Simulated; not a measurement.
Computed results, one entry a study.

**The energy per atom of AlIn2N3 (Cmc2_1)**

Symmetry: Cmc2_1, No. 36, orthorhombic system. Conventional cell: a = 10.188 Å, b = 5.863 Å, c = 5.445 Å, α = 90.00°, β = 90.00°, γ = 90.00°. Nearest to Al lie 4 N at 1.89 to 1.91 Å. In has 4 N at 2.15 to 2.17 Å nearest. Nearest to N lie 1 Al at 1.89 Å and 3 In at 2.15 to 2.17 Å. Nearest to N lie 2 Al at 1.90 to 1.91 Å and 2 In at 2.16 Å. Farther neighbours and most contacts between anions are not listed.

```
method                                                                           : plane-wave PAW DFT, PBEsol; relaxation of a reference phase for chemical potentials; PAW set soft_1
program                                                                          : unnamed code
settings                                                                         : cutoff 420 eV, 5×5×5 k-mesh, smearing width 0.01 eV, PAW set soft 1
cost                                                                             : 1 run, 43 s in all on 4 threads of Arm Neoverse V1, shared host (the runs of this entry)
formation energy from Al (fcc), In (body-centred tetragonal) and N (N2 molecule) : -0.475 eV/atom
volume per atom, start and end                                                   : 13.98 and 13.55 Å³
cell vectors at the end, lengths                                                 : 5.877, 5.877, 5.445 Å
```

The cell shrank by 3.1 % in volume. First to last step the energy falls by 0.082 eV, across changes of basis; the largest move, 0.011 Å, is that of N12 and 1 other atom alike.

[Logs are printed without paths, hosts, clocks, repeated set-up lines and the standing remarks that a program may print on its own settings, such as how far it seeks lower states.]

[Hosts, paths, dates, database ids (printed as entryN), source tags and the programs' standing remarks are cut or masked in the printed files.]
